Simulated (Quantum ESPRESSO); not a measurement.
# Moments of RbFeF4 from a parallel start, part 3 of 3

Does RbFeF4 keep a moment from a parallel start?

Quantum ESPRESSO 7.5; PBE with U = 2.7 eV on Fe d (ortho-atomic projectors); plane waves with GBRV 1.5 PBE potentials, no spin-orbit coupling.

So far, absolute magnetization (μB): step 2 (start 1: ferro +) 5.02; step 6 (Kohn–Sham states 43) 5.02.

### Step 7. Projections on atomic orbitals

Level of this step: PBE with U = 2.7 eV on Fe d (ortho-atomic projectors); plane waves with GBRV 1.5 PBE potentials, no spin-orbit coupling, projections on orthogonalised atomic orbitals (Quantum ESPRESSO).

projwfc.x projects the saved states on orthogonalised atomic orbitals of the pseudopotential files.

What it wrote:

```text
[banner, memory and clock lines left out]
Program PROJWFC v.7.5 starts

     [... lines left out ...]
     IMPORTANT: XC functional enforced from input :
     Exchange-correlation= PBE
                           (   1   4   3   4   0   0   0)
     Any further DFT definition will be discarded
     Please, verify this is what you really want

     G-vector sticks info

     Check: negative core charge=   -0.000017

     negative rho (up, down):  3.661E-02 3.660E-02

     Gaussian broadening (read from input): ngauss,degauss=   0    0.010000

     Calling projwave ....

  Problem Sizes
  natomwfc =           39
  nbnd     =           43
  nkstot   =           80
  npwx     =         2824
  nkb      =           68

     Atomic states used for projection
     (read from pseudopotential files):

     state #   1: atom   1 (Rb ), wfc  1 (l=0 m= 1)
     state #   2: atom   1 (Rb ), wfc  2 (l=1 m= 1)
     state #   3: atom   1 (Rb ), wfc  2 (l=1 m= 2)
     state #   4: atom   1 (Rb ), wfc  2 (l=1 m= 3)
     state #   5: atom   1 (Rb ), wfc  3 (l=0 m= 1)
     state #   6: atom   1 (Rb ), wfc  4 (l=2 m= 1)
     state #   7: atom   1 (Rb ), wfc  4 (l=2 m= 2)
     state #   8: atom   1 (Rb ), wfc  4 (l=2 m= 3)
     state #   9: atom   1 (Rb ), wfc  4 (l=2 m= 4)
     state #  10: atom   1 (Rb ), wfc  4 (l=2 m= 5)
     state #  11: atom   2 (Fe ), wfc  1 (l=0 m= 1)
     state #  12: atom   2 (Fe ), wfc  2 (l=1 m= 1)
     state #  13: atom   2 (Fe ), wfc  2 (l=1 m= 2)
     state #  14: atom   2 (Fe ), wfc  2 (l=1 m= 3)
     state #  15: atom   2 (Fe ), wfc  3 (l=2 m= 1)
     state #  16: atom   2 (Fe ), wfc  3 (l=2 m= 2)
     state #  17: atom   2 (Fe ), wfc  3 (l=2 m= 3)
     state #  18: atom   2 (Fe ), wfc  3 (l=2 m= 4)
     state #  19: atom   2 (Fe ), wfc  3 (l=2 m= 5)
     state #  20: atom   2 (Fe ), wfc  4 (l=0 m= 1)
     state #  21: atom   2 (Fe ), wfc  5 (l=1 m= 1)
     state #  22: atom   2 (Fe ), wfc  5 (l=1 m= 2)
     state #  23: atom   2 (Fe ), wfc  5 (l=1 m= 3)
     state #  24: atom   3 (F  ), wfc  1 (l=0 m= 1)
     state #  25: atom   3 (F  ), wfc  2 (l=1 m= 1)
     state #  26: atom   3 (F  ), wfc  2 (l=1 m= 2)
     state #  27: atom   3 (F  ), wfc  2 (l=1 m= 3)
     state #  28: atom   4 (F  ), wfc  1 (l=0 m= 1)
     state #  29: atom   4 (F  ), wfc  2 (l=1 m= 1)
     state #  30: atom   4 (F  ), wfc  2 (l=1 m= 2)
     state #  31: atom   4 (F  ), wfc  2 (l=1 m= 3)
     state #  32: atom   5 (F  ), wfc  1 (l=0 m= 1)
     state #  33: atom   5 (F  ), wfc  2 (l=1 m= 1)
     state #  34: atom   5 (F  ), wfc  2 (l=1 m= 2)
     state #  35: atom   5 (F  ), wfc  2 (l=1 m= 3)
     state #  36: atom   6 (F  ), wfc  1 (l=0 m= 1)
     state #  37: atom   6 (F  ), wfc  2 (l=1 m= 1)
     state #  38: atom   6 (F  ), wfc  2 (l=1 m= 2)
     state #  39: atom   6 (F  ), wfc  2 (l=1 m= 3)

 [... projections of the bands left out ...]

Lowdin Charges:

     Atom #   1: total charge =   8.6136, s =  2.0459, p =  5.9184, d =  0.6493,
                 spin up      =   4.3079, s =  1.0230,
                 spin up      =   4.3079, p =  2.9595, pz=  0.9904, px=  0.9846, py=  0.9846,
                 spin up      =   4.3079, d =  0.3254, dz2=  0.0547, dxz=  0.0602, dyz=  0.0602, dx2-y2=  0.0735, dxy=  0.0769,
                 spin down    =   4.3058, s =  1.0229,
                 spin down    =   4.3058, p =  2.9589, pz=  0.9903, px=  0.9843, py=  0.9843,
                 spin down    =   4.3058, d =  0.3239, dz2=  0.0543, dxz=  0.0605, dyz=  0.0605, dx2-y2=  0.0733, dxy=  0.0753,
                 polarization =   0.0021, s =  0.0000, p =  0.0006, d =  0.0015,
     Atom #   2: total charge =  14.9560, s =  2.3638, p =  6.9637, d =  5.6286,
                 spin up      =   9.6752, s =  1.1939,
                 spin up      =   9.6752, p =  3.4903, pz=  1.1655, px=  1.1624, py=  1.1624,
                 spin up      =   9.6752, d =  4.9910, dz2=  0.9967, dxz=  0.9990, dyz=  0.9990, dx2-y2=  0.9973, dxy=  0.9989,
                 spin down    =   5.2808, s =  1.1699,
                 spin down    =   5.2808, p =  3.4734, pz=  1.1623, px=  1.1555, py=  1.1555,
                 spin down    =   5.2808, d =  0.6376, dz2=  0.2246, dxz=  0.0942, dyz=  0.0942, dx2-y2=  0.1534, dxy=  0.0711,
                 polarization =   4.3943, s =  0.0240, p =  0.0170, d =  4.3534,
     Atom #   3: total charge =   7.3513, s =  1.8102, p =  5.5411, d =  0.0000,
                 spin up      =   3.7476, s =  0.9075,
                 spin up      =   3.7476, p =  2.8401, pz=  0.9213, px=  0.9594, py=  0.9594,
                 spin up      =   3.7476, d =  0.0000, dz2=  0.0000, dxz=  0.0000, dyz=  0.0000, dx2-y2=  0.0000, dxy=  0.0000,
                 spin down    =   3.6036, s =  0.9026,
                 spin down    =   3.6036, p =  2.7010, pz=  0.8507, px=  0.9251, py=  0.9251,
                 spin down    =   3.6036, d =  0.0000, dz2=  0.0000, dxz=  0.0000, dyz=  0.0000, dx2-y2=  0.0000, dxy=  0.0000,
                 polarization =   0.1440, s =  0.0049, p =  0.1391, d =  0.0000,
     Atom #   4: total charge =   7.3513, s =  1.8102, p =  5.5411, d =  0.0000,
                 spin up      =   3.7476, s =  0.9075,
                 spin up      =   3.7476, p =  2.8401, pz=  0.9213, px=  0.9594, py=  0.9594,
                 spin up      =   3.7476, d =  0.0000, dz2=  0.0000, dxz=  0.0000, dyz=  0.0000, dx2-y2=  0.0000, dxy=  0.0000,
                 spin down    =   3.6036, s =  0.9026,
                 spin down    =   3.6036, p =  2.7010, pz=  0.8507, px=  0.9251, py=  0.9251,
                 spin down    =   3.6036, d =  0.0000, dz2=  0.0000, dxz=  0.0000, dyz=  0.0000, dx2-y2=  0.0000, dxy=  0.0000,
                 polarization =   0.1440, s =  0.0049, p =  0.1391, d =  0.0000,
     Atom #   5: total charge =   7.3214, s =  1.7891, p =  5.5324, d =  0.0000,
                 spin up      =   3.7403, s =  0.9011,
                 spin up      =   3.7403, p =  2.8393, pz=  0.9691, px=  0.9713, py=  0.8989,
                 spin up      =   3.7403, d =  0.0000, dz2=  0.0000, dxz=  0.0000, dyz=  0.0000, dx2-y2=  0.0000, dxy=  0.0000,
                 spin down    =   3.5811, s =  0.8880,
                 spin down    =   3.5811, p =  2.6931, pz=  0.9403, px=  0.9350, py=  0.8178,
                 spin down    =   3.5811, d =  0.0000, dz2=  0.0000, dxz=  0.0000, dyz=  0.0000, dx2-y2=  0.0000, dxy=  0.0000,
                 polarization =   0.1592, s =  0.0130, p =  0.1461, d =  0.0000,
     Atom #   6: total charge =   7.3214, s =  1.7891, p =  5.5324, d =  0.0000,
                 spin up      =   3.7403, s =  0.9011,
                 spin up      =   3.7403, p =  2.8393, pz=  0.9691, px=  0.8989, py=  0.9713,
                 spin up      =   3.7403, d =  0.0000, dz2=  0.0000, dxz=  0.0000, dyz=  0.0000, dx2-y2=  0.0000, dxy=  0.0000,
                 spin down    =   3.5811, s =  0.8880,
                 spin down    =   3.5811, p =  2.6931, pz=  0.9403, px=  0.8178, py=  0.9350,
                 spin down    =   3.5811, d =  0.0000, dz2=  0.0000, dxz=  0.0000, dyz=  0.0000, dx2-y2=  0.0000, dxy=  0.0000,
                 polarization =   0.1592, s =  0.0130, p =  0.1461, d =  0.0000,
     Spilling Parameter:   0.0016
```

The job ended after 2.2 s (2 MPI ranks of Arm Neoverse V2, shared host; peak memory 0.15 GiB).

```csv
atom,moment in the sphere (μB),Löwdin moment (μB),Löwdin charge (e)
Rb1,0.002,0.002,8.614
Fe2,3.982,4.394,14.956
F3,0.132,0.144,7.351
F4,0.132,0.144,7.351
F5,0.153,0.159,7.321
F6,0.153,0.159,7.321
```

### Step 8. Occupations of the corrected shells in the lowest state

Occupations of the Hubbard shells:

```csv
block,type,shell,spin,electrons,occupation numbers
2,Fe,3d,up,4.991,0.997 0.997 0.999 0.999 0.999
2,Fe,3d,down,0.6376,0.071 0.094 0.094 0.153 0.225
```

### Step 9. Summary of results

* state found: ferromagnetic (from ferro +)
* largest site moment: 3.98 μB
* state without moments (under the same U): 2517 meV a seeded atom higher

**Reading.** Under a U the spinless run pays the Hubbard penalty of a partly filled shell, so its energy overstates what forming the moments gains. The largest moment reads 3.98 μB in the sphere and 4.39 μB by Löwdin projection; a site moment hangs on how space is shared out. No opposed start was run, so this says nothing of the order that the crystal takes. Energies are free energies at an electronic temperature of 1580 K, which lowers moments and differences where the moments are itinerant. In another run degenerate orbitals of a corrected shell are partly filled, so under the U its energy may be too high.

[Logs and program files are shortened in this print: banners, set-up blocks, solver, clock and traceback lines can be left out without a mark of their own.]

[Logs are printed without paths, hosts, clocks, repeated set-up lines and the standing remarks that a program may print on its own settings, such as how far it seeks lower states.]

[Hosts, paths, dates, database ids (printed as entryN), source tags and the programs' standing remarks are cut or masked in the printed files.]

[Where a cell is said to come from a database of computed structures, the database is the Materials Project.]
